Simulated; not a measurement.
# LiF (Fm-3m): V_F, q = +1, part 2 of 2

Wanted: the geometry of V_F at charge +1 in LiF (Fm-3m), and the states that it brings. We take a cell of 54 host atoms with 1 F taken out.

Plane-wave PAW DFT, PBEsol; relaxation and single points of a defect supercell at fixed charge in a uniform background.

So far: The structure; Relaxation, PBEsol.

### Step 3. Single point on the relaxed structure

Level of this step: plane-wave PAW DFT, PBEsol; single point of a charged defect supercell on the structure relaxed with PBEsol; PAW set soft_1.

The relaxed structure is kept and the sampling changed to a 2×2×2 shifted mesh. This run also reports how far each state near the gap is spread.

The sampling is now a 2×2×2 shifted mesh.

qp1.point/input.yaml

```yaml
crystal:
  checkpoint: "../qp1.relax.run"
  host: checkpoint
total_charge: 1
basis:
  ecutwfc: 420
  xc_grid: 2
hamiltonian:
  xc: pbesol
  pseudopotentials: { kind: paw, paw: { folder: soft_1 }, xc_functional: pbe }
kpoints:
  mp_grid: { grid: [2, 2, 2], shift: [0.5, 0.5, 0.5] }
scf:
  occupations: { method: fermi_dirac, width: 0.01 }
  max_iter: 80
output:
  forces: true
  eigenvalues: true
  charged_corrections:
    epsilon: 2.09
    static_epsilon: 9.46
    defect_position: [0.5, 0.5, 0.5]
  eigenstates: { localisation: true }
  populations: true
  band_densities: [{ bands: [v1, v1] }, { bands: [c1, c1] }]
  write_density: true
  write_potential: true
  volumetric_format: npy
  elf: true
checkpoint:
  read: "../qp1.relax.run"
  write: "../qp1.point.run"
  compress: false
  write_wavefunctions: false
  write_every: 100000
```

The run is started by

```
> dft run input.yaml --threads 4 --pin off --max-ram 7536MiB --backend cpu --events-out ev --progress --plain --runs-dir out
```

Numbers of over 12 decimals in the logs are rounded to 6 here.

The program printed:

```text
[...]
Warning: at least one further symmetry operation maps every atom of the structure, as the run holds it, onto an atom to within 2.40e-5 (fractional), and is not used: no operation is sought that the atoms, as the run holds them, miss by more than 2.00e-5, [...]
crystal.checkpoint: the structure is that of <dir>, a `relax` run, at its step 5: its result, under pbesol at a charge of 1 e; 53 atoms read, 0 with a starting moment; crystal.structure_sha256 for this input is
[...]
Crystal: 53 atoms, lattice volume = 453.969 Å³
Basis set: ecut = 420 eV, 8801 PW (Γ), exchange–correlation on 120×120×120 points (8 copies of the dense FFT grid, shifted against one another)
Bands: 184, of which v1, the nominal top of the filled ones, is band 131 counted from 1 (130 counted from 0)
Symmetry: 1 space group operations
[...]
k-points: 4 of 8 (time reversal used)
[...]
Stability of the state it starts from, as read at its close in the unpolarized treatment: not read negative (Ritz values of 1 − χ₀K, real part plus size of imaginary part, from 0.98 to 1.2, by its mixing steps under no symmetry)
[...]
iter 1 solved again at ethr=7.50e-7 eV; its pass at ethr=3.10e-3 eV (dr2=1.97e-3 eV) is discarded
[...]
SCF iter   6: F=-26379.139262 eV  HF=-26379.139262 eV  |F-HF|=1.07e-7  |Δ(HF+E_count)|=   5.13e-7  Δρ=2.37e-6  dr2=3.19e-8  ethr=3.82e-11  ⟨swp⟩=14.8  Hψ=5197  notcnv=0
SCF 1 converged in 6 iterations: F = -26379.139262 eV  dr2 = 3.19e-8
[...]
SCF converged after 6 iterations
Free energy (F): -26379.139262 eV
[...]
Internal energy: -26379.139262 eV  (E = F + TS)
E sigma→0 (E₀):  -26379.139262 eV
Fermi energy:    4.116548 eV
[...]
--- Forces (eV/Å), atoms counted from 1 ---
  atom   1  Li     0.00012859     0.00008429     0.00001610
  atom   2  F      0.00004149     0.00048633     0.00020767
  [... 19 atoms left out ...]
  atom  22  F     -0.00359185    -0.00002488    -0.00391606
  [... 3 atoms left out ...]
  atom  26  F     -0.00336527    -0.00323186    -0.00005358
  [... 1 atom left out ...]
  atom  28  Li     0.00171967     0.00157311     0.00662402
  [... 2 atoms left out ...]
  atom  31  F     -0.00010847    -0.00068860     0.00072066
  atom  32  Li     0.00161859     0.00683266     0.00171967
  [... 1 atom left out ...]
  atom  34  Li    -0.00653878    -0.00170147    -0.00172226
  [... 8 atoms left out ...]
  atom  43  F     -0.00055527    -0.00003379     0.00036371
  atom  44  Li     0.00649466     0.00153064     0.00183049
  [... 1 atom left out ...]
  atom  46  Li    -0.00144054    -0.00664402    -0.00136802
  [... 3 atoms left out ...]
  atom  50  Li    -0.00174860    -0.00160271    -0.00678504
  [... 3 atoms left out ...]
  max |Σ_I F_I| component: 9.03e-6 eV/Å
--- Charged-cell corrections in eV (Makov–Payne, q = +1.000 e, ε = 2.090 of the electrons, 9.460 with the ions) ---
[...]
E_corr1          = +1.294613  (monopole, q²α_M/2εL)
  F Makov-Payne    = n/a  (the rows are of the electrons' constant alone; dft place-levels tells what screens the charge)
[...]
--- Band table (eV) ---
[...]
[... further k-points left out ...]
--- Löwdin populations: 53 sites ---
  site symbol       q [e]
     0     Li      2.2164
     1      F      7.7148
  [... 19 atoms left out ...]
    21      F      7.7135
  [... 3 atoms left out ...]
    25      F      7.7136
  [... 1 atom left out ...]
    27     Li      2.2077
  [... 2 atoms left out ...]
    30      F      7.7135
    31     Li      2.2077
  [... 1 atom left out ...]
    33     Li      2.2077
  [... 8 atoms left out ...]
    42      F      7.7135
    43     Li      2.2077
  [... 1 atom left out ...]
    45     Li      2.2077
  [... 3 atoms left out ...]
    49     Li      2.2077
  [... 3 atoms left out ...]
  spilling = 0.005919 (of n_electrons = 262.000000)
--- Band densities, each state counted as filled ---
  window                                       electrons  max residual (eV)  cut levels
  bands: [v1, v1]                               2.000000             3.4e-9           1
  bands: [c1, c1]                               2.000000             4.2e-4           0
```

Run time: 8.1 s. Hardware: 4 threads of AMD EPYC 9R45 (Zen 5), shared host; peak memory 1.8 GiB; 29 s of CPU time.

Under PBEsol at a 2×2×2 shifted mesh the largest force component on this structure is 0.01 eV/Å.

States next to the filling edge at the first k-point, on the run's own zero (eigenstates.tsv). The participation number counts the atoms that a state is spread over, of 53; bands count from 0.

| spin | band | energy (eV) | occupation | participation | largest share on | share |
| --- | --- | --- | --- | --- | --- | --- |
| both | 125 | 0.385 | 2.00 | 16.9 | F8 | 0.11 |
| both | 126 | 0.385 | 2.00 | 16.9 | F20 | 0.10 |
| both | 127 | 0.395 | 2.00 | 21.2 | F53 | 0.07 |
| both | 128 | 0.395 | 2.00 | 21.2 | F2 | 0.07 |
| both | 129 | 0.471 | 2.00 | 25.9 | F4 | 0.06 |
| both | 130 | 0.471 | 2.00 | 25.8 | F35 | 0.06 |
| both | 131 | 7.746 | 0.00 | 14.1 | Li28 | 0.10 |
| both | 132 | 9.806 | 0.00 | 49.7 | Li11 | 0.02 |
| both | 133 | 10.492 | 0.00 | 50.5 | F2 | 0.03 |
| both | 134 | 10.894 | 0.00 | 47.3 | F43 | 0.03 |
| both | 135 | 10.894 | 0.00 | 47.3 | F22 | 0.03 |

Under PBEsol at the first k-point of a 2×2×2 shifted mesh, the highest filled state is spread over 26 of 53 atoms, and the lowest empty one, 7.27 eV above it, is spread over 14 of 53 atoms.

Löwdin populations of the atoms near the centre, and their excess over far atoms of the same element, which can also hold differences between inequivalent host sites (the log counts sites from 0):

```csv
atom,distance from the centre (Å),electrons,excess
Li44,2.24,2.208,-0.011
Li32,2.24,2.208,-0.011
Li50,2.24,2.208,-0.011
Li28,2.25,2.208,-0.011
Li46,2.25,2.208,-0.011
Li34,2.25,2.208,-0.011
F26,2.81,7.714,-0.004
F43,2.81,7.714,-0.004
```

Smooth density of the highest filled band in the ac plane at fractional y = 0.500, through the centre, with atoms of F within 0.45 Å of it.

Ten steps, logarithmic in the rise over the least value, from '0' (0.00 Å⁻³) to '9' (0.12 Å⁻³), each cell a mean:
```
001100000121000012220000
023431001354100013553000
025774101478310013796200
025897300379863002699630
013798410135995200269952
001366420001576300026752
000123210000133200002332
000000100000011000000110
023210000000000002320000
035641000000000013653000
026972000000000013796100
014895100000000001598310
000499520000000000169841
000267520000000000037751
000024420000000000013431
000001100000000000000110
022200000222000001210000
135530001455100012443100
147963001479521003687410
026996300269974102699630
002599520023896201378741
000267520000465300135531
000024320000123200012210
000001100000000000000000
```
Columns run along a (8.6 Å), rows up along c (8.6 Å). Atoms in or near the plane, at fractional coordinates: F at (0.17, 0.17), F at (0.17, 0.50), F at (0.17, 0.83), F at (0.50, 0.17), F at (0.50, 0.83), F at (0.83, 0.17), F at (0.83, 0.50), F at (0.83, 0.83).

Smooth density of the lowest empty band in the ac plane at fractional y = 0.500, through the centre, with atoms of F within 0.45 Å of it.

Ten steps, logarithmic in the rise over the least value, from '_' (0.00 Å⁻³) to '@' (0.13 Å⁻³), each cell a mean:
```
::::::....________..::::::::::..__________....::
::------..__________::----::::..____________....
..::==++::__________..==++--::..______::..____..
....--++##**......__--####--....______----..____
______--@@@@--..--::--%%@@++__________..::::____
______..++##----++++==--##**..__________________
__________..::++**##**++--..____________________
______..::--++**##%%%%####++==::..______________
....____..==**##%%%%@@@@%%##**++::______........
::..__....::**##%%@@@@@@@@%%%%**==__::__..::::::
::------**====##%%@@@@@@@@@@%%##++..**++----::::
::--==**@@%%::**%%@@@@@@@@@@@@%%##--##@@##++--::
::::--==++%%====##%%@@@@@@@@@@%%##++--%%**==--::
::::::::..--::::**##%%@@@@@@@@@@%%**==::--..::::
..........____..==**##%%@@@@@@%%%%##++::______..
..........____..::==**##%%%%%%%%##**==--..______
________________....::==**######**++::....______
____________________::==::==++**++::--==..______
______::..__________==%%%%==::==--..##@@**______
______::--..____......**@@**....::__++%%##::....
..____..::::____....::==**--..__..__..--++++--..
....____________....::--==--____________--==--::
::....__________....::::--::....________..::--::
::::....________....::::::::::..________....::::
```
Columns run along a (8.6 Å), rows up along c (8.6 Å). Atoms in or near the plane, at fractional coordinates: F at (0.17, 0.17), F at (0.17, 0.50), F at (0.17, 0.83), F at (0.50, 0.17), F at (0.50, 0.83), F at (0.83, 0.17), F at (0.83, 0.50), F at (0.83, 0.83).

Valence density in the ac plane at fractional y = 0.500, through the centre, with atoms of F within 0.45 Å of it. It is the smooth field of the valence electrons, not physical close to the nuclei.

Values in e/Å³, 13 rows by 16 columns, each cell a mean:
```
 0  0  0  0  0  0  0  1  0  0  0  0  1  0  0  0
 0  2  6  3  0  0  1  5  4  1  0  0  4  7  2  0
 0  1  5  7  1  0  0  4  8  2  0  0  2  7  4  0
 0  0  0  1  0  0  0  0  1  1  0  0  0  0  1  0
 0  0  0  0  0  0  0  0  0  0  0  0  0  0  0  0
 0  1  4  2  0  0  0  0  0  0  0  0  3  3  1  0
 0  1  7  8  1  0  0  0  0  0  0  0  4 10  3  0
 0  0  1  2  1  0  0  0  0  0  0  0  0  2  1  0
 0  0  0  0  0  0  0  0  0  0  0  0  0  0  0  0
 0  1  2  0  0  0  1  2  1  0  0  0  2  2  0  0
 0  2  9  6  0  0  1  7  9  1  0  0  5 10  3  0
 0  0  2  4  1  0  0  1  4  1  0  0  1  3  2  0
 0  0  0  0  0  0  0  0  0  0  0  0  0  0  0  0
```
Columns run along a (8.6 Å), rows up along c (8.6 Å). Atoms in or near the plane, at fractional coordinates: F at (0.17, 0.17), F at (0.17, 0.50), F at (0.17, 0.83), F at (0.50, 0.17), F at (0.50, 0.83), F at (0.83, 0.17), F at (0.83, 0.50), F at (0.83, 0.83).

From the caveats of place-levels on the PBEsol run of this state at a 2×2×2 shifted mesh, each cut to its opening words:

- charge +1: its alignment with the host at atomic sites is doubtful: the cell is too small to show whether the defect's potential has decayed: take a larger one

### Step 4. What came out

```json
{
 "charge": "+1",
 "total moment": "none, the run has no spin polarisation",
 "energy gained in the first finished relaxation of this state as set up": "1.37 eV, from the randomly displaced start",
 "largest displacement from the ideal sites": "0.21 Å",
 "atoms nearest to the centre": "Li 2.24, Li 2.24, Li 2.24, Li 2.25, Li 2.25, Li 2.25 Å",
 "correction by place-levels, image charge and alignment (PBEsol)": "0.11 eV",
 "highest filled state at the first k-point": "spread over 26 of 53 atoms",
 "lowest empty state at the first k-point": "7.27 eV above it, spread over 14 of 53 atoms"
}
```

At charge +1 the cell relaxes by 1.37 eV from its start (a figure that depends in part on that start) in its first finished relaxation; after the last one (PBEsol) atoms stand up to 0.21 Å from the ideal sites; at the first k-point the highest filled state is spread over 26 of 53 atoms and the lowest empty one lies 7.27 eV above it. place-levels (PBEsol) holds charge +1 at 0 μB, and puts (+1/0) at 6.01 eV above the valence top, with a gap of 8.67 eV. The energy fell by 1.368 eV from the randomly displaced start; against the sites as typed, Li32 ends farthest off, by 0.21 Å, once the mean shift is taken out. Against a neutral run at the same places, place-levels reads the difference in charge as narrow (0.71 Å where it is widest against the cell, wide from 1.22 Å); the carrier so read can be that of either run. Limits: the images are only 8.6 Å apart; PBEsol makes the gap too small and tends to spread out bound carriers.

[Logs are printed without paths, hosts, clocks, repeated set-up lines and the standing remarks that a program may print on its own settings, such as how far it seeks lower states.]

[Hosts, paths, dates, database ids (printed as entryN), source tags and the programs' standing remarks are cut or masked in the printed files.]

[A defect's name tells the site on which it was built; relaxed atoms can leave that site.]

[For some hosts the program warned that the k-mesh of the response run may be too coarse for force constants and the static dielectric constant; such warnings are not shown here.]
